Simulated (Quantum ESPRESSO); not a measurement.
# EuCuSb: which magnetic order is lowest, part 2 of 2

Does EuCuSb prefer parallel or opposed moments, or none?

Quantum ESPRESSO 7.5; PBE with U = 6 eV on Eu f (atomic projectors); plane waves with SSSP 1.3 efficiency PBE potentials, no spin-orbit coupling.

So far, absolute magnetization (μB): step 2 (start 1: ferro ++) 14.3.

## 3. Run 2, typed as antiferro +−

Input file pw.in:

```
&CONTROL
  calculation = 'scf'
  prefix = 'pwscf'
  outdir = './tmp'
  pseudo_dir = './pseudo'
  disk_io = 'nowf'
/
&SYSTEM
  ibrav = 0
  celldm(1) = 8
  nat = 6
  ntyp = 4
  ecutwfc = 55
  ecutrho = 440
  nbnd = 55
  occupations = 'smearing'
  smearing = 'fd'
  degauss = 0.00367493
  nspin = 2
  starting_magnetization(1) = 0.4118
  starting_magnetization(2) = -0.4118
  starting_magnetization(3) = 0
  starting_magnetization(4) = 0
/
&ELECTRONS
  conv_thr = 1.2d-08
  electron_maxstep = 150
  mixing_beta = 0.3
/
ATOMIC_SPECIES
Eu1   151.9640 Eu.paw.z_17.atompaw.wentzcovitch.v1.2.upf
Eu2   151.9640 Eu.paw.z_17.atompaw.wentzcovitch.v1.2.upf
Cu     63.5460 Cu.paw.z_11.ld1.psl.v1.0.0-low.upf
Sb    121.7600 sb_pbe_v1.4.uspp.F.UPF
CELL_PARAMETERS alat
   1.0660417500545    0.0000000000000    0.0000000000000
  -0.5330208750273    0.9232193203602    0.0000000000000
   0.0000000000000    0.0000000000000    2.0186999326315
ATOMIC_POSITIONS crystal
Eu1     0.0000000000    0.0000000000    0.0000000000
Eu2     0.0000000000    0.0000000000    0.5000000000
Cu      0.3333333300    0.6666666700    0.7500000000
Cu      0.6666666700    0.3333333300    0.2500000000
Sb      0.3333333300    0.6666666700    0.2500000000
Sb      0.6666666700    0.3333333300    0.7500000000
K_POINTS automatic
8 8 4 0 0 0
HUBBARD {atomic}
U Eu1-4f 6.0000
U Eu2-4f 6.0000
```

Command:

```sh
$ OMP_NUM_THREADS=1 mpirun -n 4 pw.x -nk 4 -in pw.in > pw.out
```

The program printed:

```text
[banner, memory and clock lines left out]
Program PWSCF v.7.5 starts

     file Eu.paw.z_17.atompaw.wentzcovitch.v1.2.upf: wavefunction(s)  6S 0P 5D 0D 4F 0F renormalized
     file Eu.paw.z_17.atompaw.wentzcovitch.v1.2.upf: wavefunction(s)  6S 0P 5D 0D 4F 0F renormalized
     file Cu.paw.z_11.ld1.psl.v1.0.0-low.upf: wavefunction(s)  4S 3D renormalized
     Message from routine setup:
     using ibrav=0 with symmetry is DISCOURAGED, use correct ibrav instead

     bravais-lattice index     =            0
     lattice parameter (alat)  =       8.0000  a.u.
     unit-cell volume          =    1017.2339 (a.u.)^3
     number of atoms/cell      =            6
     number of atomic types    =            4
     number of electrons       =        86.00
     number of Kohn-Sham states=           55
     kinetic-energy cutoff     =      55.0000  Ry
     charge density cutoff     =     440.0000  Ry
     scf convergence threshold =      1.2E-08
     mixing beta               =       0.3000
     number of iterations used =            8  plain     mixing
     Exchange-correlation=  SLA  PW   PBX  PBC
                           (   1   4   3   4   0   0   0)
     Hubbard projectors: atomic
     Hubbard parameters of DFT+U (Dudarev formulation) in eV:
     U(Eu1-4f) =  6.0000
     U(Eu2-4f) =  6.0000

     Internal variables: lda_plus_u =T, lda_plus_u_kind = 0

     Internal variables: orbital_resolved =F, hub_pot_fix =F, apply_U = F

     celldm(1)=   8.000000  celldm(2)=   0.000000  celldm(3)=   0.000000
     celldm(4)=   0.000000  celldm(5)=   0.000000  celldm(6)=   0.000000

     crystal axes: (cart. coord. in units of alat)
               a(1) = (   1.066042   0.000000   0.000000 )
               a(2) = (  -0.533021   0.923219   0.000000 )
               a(3) = (   0.000000   0.000000   2.018700 )

     reciprocal axes: (cart. coord. in units 2 pi/alat)
               b(1) = (  0.938050  0.541583 -0.000000 )
               b(2) = (  0.000000  1.083166  0.000000 )
               b(3) = (  0.000000 -0.000000  0.495368 )

     PseudoPot. # 1 for Eu read from file:
     Eu.paw.z_17.atompaw.wentzcovitch.v1.2.upf
     Pseudo is Projector augmented-wave + core cor, Zval = 17.0

     PseudoPot. # 2 for Eu read from file:
     Eu.paw.z_17.atompaw.wentzcovitch.v1.2.upf
     Pseudo is Projector augmented-wave + core cor, Zval = 17.0

     PseudoPot. # 3 for Cu read from file:
     Cu.paw.z_11.ld1.psl.v1.0.0-low.upf
     Pseudo is Projector augmented-wave + core cor, Zval = 11.0

     PseudoPot. # 4 for Sb read from file:
     sb_pbe_v1.4.uspp.F.UPF
     Pseudo is Ultrasoft + core correction, Zval = 15.0

     atomic species   valence    mass     pseudopotential
     Eu1              17.00   151.96400     Eu( 1.00)
     Eu2              17.00   151.96400     Eu( 1.00)
     Cu               11.00    63.54600     Cu( 1.00)
     Sb               15.00   121.76000     Sb( 1.00)

     Starting magnetic structure
     atomic species   magnetization
     Eu1             0.412
     Eu2            -0.412
     Cu              0.000
     Sb              0.000

     12 Sym. Ops., with inversion, found

   Cartesian axes

     site n.     atom                  positions (alat units)
         1        Eu1    tau(   1) = (   0.0000000   0.0000000   0.0000000  )
         2        Eu2    tau(   2) = (   0.0000000   0.0000000   1.0093500  )
         3        Cu     tau(   3) = (  -0.0000000   0.6154795   1.5140249  )
         4        Cu     tau(   4) = (   0.5330209   0.3077398   0.5046750  )
         5        Sb     tau(   5) = (  -0.0000000   0.6154795   0.5046750  )
         6        Sb     tau(   6) = (   0.5330209   0.3077398   1.5140249  )

     number of k points=    35  Fermi-Dirac smearing, width (Ry)=  0.0037
                       cart. coord. in units 2pi/alat
        k(    1) = (   0.0000000   0.0000000   0.0000000), wk =   0.0039062
        k(    2) = (   0.0000000   0.0000000   0.1238421), wk =   0.0078125
        k(    3) = (   0.0000000   0.0000000  -0.2476842), wk =   0.0039062
        k(    4) = (   0.0000000   0.1353958   0.0000000), wk =   0.0234375
        k(    5) = (   0.0000000   0.1353958   0.1238421), wk =   0.0234375
        [... 30 further k-points ...]

     Dense  grid:   158579 G-vectors     FFT dimensions: (  60,  60, 108)

     Smooth grid:    56003 G-vectors     FFT dimensions: (  45,  45,  80)

     Generating pointlists ...
     new r_m :   0.3283 (alat units)  2.6266 (a.u.) for type    1
     new r_m :   0.3283 (alat units)  2.6266 (a.u.) for type    2
     new r_m :   0.2539 (alat units)  2.0311 (a.u.) for type    3
     new r_m :   0.2539 (alat units)  2.0311 (a.u.) for type    4

     Initial potential from superposition of free atoms

     starting charge      83.9901, renormalised to      86.0000

     STARTING HUBBARD OCCUPATIONS:

     =================== HUBBARD OCCUPATIONS ===================
     ------------------------ ATOM    1 ------------------------
     Tr[ns(  1)] (up, down, total) =   6.00000  0.00000  6.00000
     Atomic magnetic moment for atom   1 =   6.00000
     [... lines left out ...]
     ------------------------ ATOM    2 ------------------------
     Tr[ns(  2)] (up, down, total) =   0.00000  6.00000  6.00000
     Atomic magnetic moment for atom   2 =  -6.00000
     [... lines left out ...]
     Number of occupied Hubbard levels =   12.0000

     Atomic wfc used for Hubbard projectors are NOT orthogonalized

     Starting wfcs are  100 randomized atomic wfcs
     Checking if some PAW data can be deallocated...

     Self-consistent Calculation

     iteration #  1     ecut=    55.00 Ry     beta= 0.30
     Davidson diagonalization with overlap
     ethr =  1.00E-02,  avg # of iterations =  2.2

     =================== HUBBARD OCCUPATIONS ===================
     ------------------------ ATOM    1 ------------------------
     Tr[ns(  1)] (up, down, total) =   6.98796  0.01638  7.00434
     Atomic magnetic moment for atom   1 =   6.97158
     [... lines left out ...]
     ------------------------ ATOM    2 ------------------------
     Tr[ns(  2)] (up, down, total) =   0.01573  6.98516  7.00089
     Atomic magnetic moment for atom   2 =  -6.96943
     [... lines left out ...]
     Number of occupied Hubbard levels =   14.0052

     total energy              =   -2078.85432724 Ry
     estimated scf accuracy    <       6.26664559 Ry

     total magnetization       =     0.02 Bohr mag/cell
     absolute magnetization    =    15.35 Bohr mag/cell

     iteration #  2     ecut=    55.00 Ry     beta= 0.30
     Davidson diagonalization with overlap
     ethr =  7.29E-03,  avg # of iterations =  3.7

     total energy              =   -2081.21505210 Ry
     estimated scf accuracy    <       3.46936151 Ry

     total magnetization       =    -0.01 Bohr mag/cell
     absolute magnetization    =    14.02 Bohr mag/cell

     [... further iterations left out ...]

     iteration # 15     ecut=    55.00 Ry     beta= 0.30
     Davidson diagonalization with overlap
     ethr =  1.53E-10,  avg # of iterations =  5.5

     total energy              =   -2081.43760470 Ry
     estimated scf accuracy    <       0.00000009 Ry

     total magnetization       =     0.00 Bohr mag/cell
     absolute magnetization    =    14.35 Bohr mag/cell

     iteration # 16     ecut=    55.00 Ry     beta= 0.30
     Davidson diagonalization with overlap
     ethr =  1.06E-10,  avg # of iterations =  2.2

     Magnetic moment per site  (integrated on atomic sphere of radius R)
     atom   1 (R=0.328)  charge= 15.2437  magn=  6.9416
     atom   2 (R=0.328)  charge= 15.2437  magn= -6.9416
     atom   3 (R=0.254)  charge=  9.8593  magn=  0.0000
     atom   4 (R=0.254)  charge=  9.8593  magn=  0.0000
     atom   5 (R=0.254)  charge= 12.0300  magn= -0.0000
     atom   6 (R=0.254)  charge= 12.0300  magn= -0.0000

     End of self-consistent calculation

     =================== HUBBARD OCCUPATIONS ===================
     ------------------------ ATOM    1 ------------------------
     Tr[ns(  1)] (up, down, total) =   6.93349  0.00958  6.94307
     Atomic magnetic moment for atom   1 =   6.92392
     [... lines left out ...]
     ------------------------ ATOM    2 ------------------------
     Tr[ns(  2)] (up, down, total) =   0.00958  6.93349  6.94307
     Atomic magnetic moment for atom   2 =  -6.92392
     [... lines left out ...]
     Number of occupied Hubbard levels =   13.8861

     [... lines left out ...]
     the Fermi energy is    11.3531 ev

!    total energy              =   -2081.43760474 Ry
     estimated scf accuracy    <          2.2E-09 Ry
     smearing contrib. (-TS)   =      -0.00036690 Ry
     internal energy E=F+TS    =   -2081.43723784 Ry

     The total energy is F=E-TS. E is the sum of the following terms:
     one-electron contribution =    -404.85970524 Ry
     hartree contribution      =     279.03527622 Ry
     xc contribution           =    -220.38995244 Ry
     ewald contribution        =    -642.17097370 Ry
     Hubbard energy            =       0.03325433 Ry
     one-center paw contrib.   =   -1093.08513701 Ry

     total magnetization       =     0.00 Bohr mag/cell
     absolute magnetization    =    14.34 Bohr mag/cell

     convergence has been achieved in  16 iterations
```

It took 7 min on 4 MPI ranks of Arm Neoverse V1, shared host; peak memory 2.6 GiB.

Spin moment in the atom's sphere by atom:

```csv
atom,spin moment in the atom's sphere (μB)
Eu1,6.94
Eu2,-6.94
Cu3,0.00
Cu4,0.00
Sb5,0.00
Sb6,0.00
```

This step gave:

| Quantity | Value |
| --- | --- |
| smearing term TS | 0.004992 eV |
| magnetization | 0 μB |
| absolute magnetization | 14.35 μB |
| final state | antiferromagnetic |

## 4. Run 3, typed as no spin polarisation

Input file pw.in:

```
&CONTROL
  calculation = 'scf'
  prefix = 'pwscf'
  outdir = './tmp'
  pseudo_dir = './pseudo'
  disk_io = 'nowf'
/
&SYSTEM
  ibrav = 0
  celldm(1) = 8
  nat = 6
  ntyp = 3
  ecutwfc = 55
  ecutrho = 440
  nbnd = 55
  occupations = 'smearing'
  smearing = 'fd'
  degauss = 0.00367493
/
&ELECTRONS
  conv_thr = 1.2d-08
  electron_maxstep = 150
  mixing_beta = 0.3
/
ATOMIC_SPECIES
Eu    151.9640 Eu.paw.z_17.atompaw.wentzcovitch.v1.2.upf
Cu     63.5460 Cu.paw.z_11.ld1.psl.v1.0.0-low.upf
Sb    121.7600 sb_pbe_v1.4.uspp.F.UPF
CELL_PARAMETERS alat
   1.0660417500545    0.0000000000000    0.0000000000000
  -0.5330208750273    0.9232193203602    0.0000000000000
   0.0000000000000    0.0000000000000    2.0186999326315
ATOMIC_POSITIONS crystal
Eu      0.0000000000    0.0000000000    0.0000000000
Eu      0.0000000000    0.0000000000    0.5000000000
Cu      0.3333333300    0.6666666700    0.7500000000
Cu      0.6666666700    0.3333333300    0.2500000000
Sb      0.3333333300    0.6666666700    0.2500000000
Sb      0.6666666700    0.3333333300    0.7500000000
K_POINTS automatic
8 8 4 0 0 0
HUBBARD {atomic}
U Eu-4f 6.0000
```

The program printed:

```text
     [... lines left out ...]
Program PWSCF v.7.5 starts
     [... lines left out ...]
     number of atoms/cell      =            6
     [... lines left out ...]
     number of electrons       =        86.00
     number of Kohn-Sham states=           55
     kinetic-energy cutoff     =      55.0000  Ry
     charge density cutoff     =     440.0000  Ry
     scf convergence threshold =      1.2E-08
     [... lines left out ...]
     24 Sym. Ops., with inversion, found (12 have fractional translation)
     [... lines left out ...]
     number of k points=    30  Fermi-Dirac smearing, width (Ry)=  0.0037
     [... lines left out ...]
     iteration #150     ecut=    55.00 Ry     beta= 0.30
     [... lines left out ...]
     estimated scf accuracy    <       0.00325298 Ry
     [... lines left out ...]
     convergence NOT achieved after 150 iterations: stopping
[key lines of the parts left out:]
total energy              =   -2080.08829437 Ry
```

Run time: 37 min. Hardware: 4 MPI ranks; peak memory 2.1 GiB.

Residual by cycle:

cycle, log10 residual and a bar from the least value:
```
        1        1.8 ##############################
       15        0.1 ##############
       28       -0.4 #########
       42        0.6 ###################
       55        0.7 ####################
       69        0.3 ###############
       82       -0.4 ##########
       96       -0.7 ######
      109        0.4 ################
      123       -1.3 
      136       -0.1 ############
      150       -1.4
```

The run stopped without converging, so none of its numbers is a property of the system.

After 150 cycles the residual stands at 0.044, against 0.060 at cycle 76 and a least value of 0.020. The cap of 150 cycles in the input ended the loop.

## 5. Ranking

An order is kept where moments of 0.15 μB or more survive with the typed signs; meshes match where a doubled cell samples the same k points as the first cell.

Orders:

```
       start        final state  typed order kept  energy over the lowest (meV a seeded atom)  largest site moment (μB)  net moment (μB a cell of the first run)  mesh matched  CPU time (s)
    ferro ++      ferromagnetic               yes                                           0                     6.932                                    14.04           yes          1323
antiferro +-  antiferromagnetic               yes                                       2.007                     6.942                                        0           yes          1687
```

## 6. Occupations of the corrected shells in the lowest state

Occupations of the Hubbard shells:

```csv
block,type,shell,spin,electrons,occupation numbers
1,Eu,4f,up,6.932,0.988 0.988 0.989 0.990 0.992 0.992 0.994
1,Eu,4f,down,0.0098,0.001 0.001 0.001 0.001 0.002 0.002 0.002
2,Eu,4f,up,6.932,0.988 0.988 0.989 0.990 0.992 0.992 0.994
2,Eu,4f,down,0.0098,0.001 0.001 0.001 0.001 0.002 0.002 0.002
```

## 7. What came out

| Property | Result |
| --- | --- |
| lowest state found | ferromagnetic (from ferro ++) |
| largest site moment | 6.93 μB |
| next state with moments | antiferromagnetic, 2.01 meV a seeded atom higher |

The two lowest states lie so close that the mesh, the smearing, the functional or spin–orbit coupling could swap them. This is the lowest of 2 collinear or spinless starts, no proof of the ground state. 1 further start did not converge. The 4f shell is half filled, so the spin-only picture is fair.

[Logs and program files are shortened in this print: banners, set-up blocks, solver, clock and traceback lines can be left out without a mark of their own.]

[Logs are printed without paths, hosts, clocks, repeated set-up lines and the standing remarks that a program may print on its own settings, such as how far it seeks lower states.]

[Hosts, paths, dates, database ids (printed as entryN), source tags and the programs' standing remarks are cut or masked in the printed files.]

[Where a cell is said to come from a database of computed structures, the database is the Materials Project.]
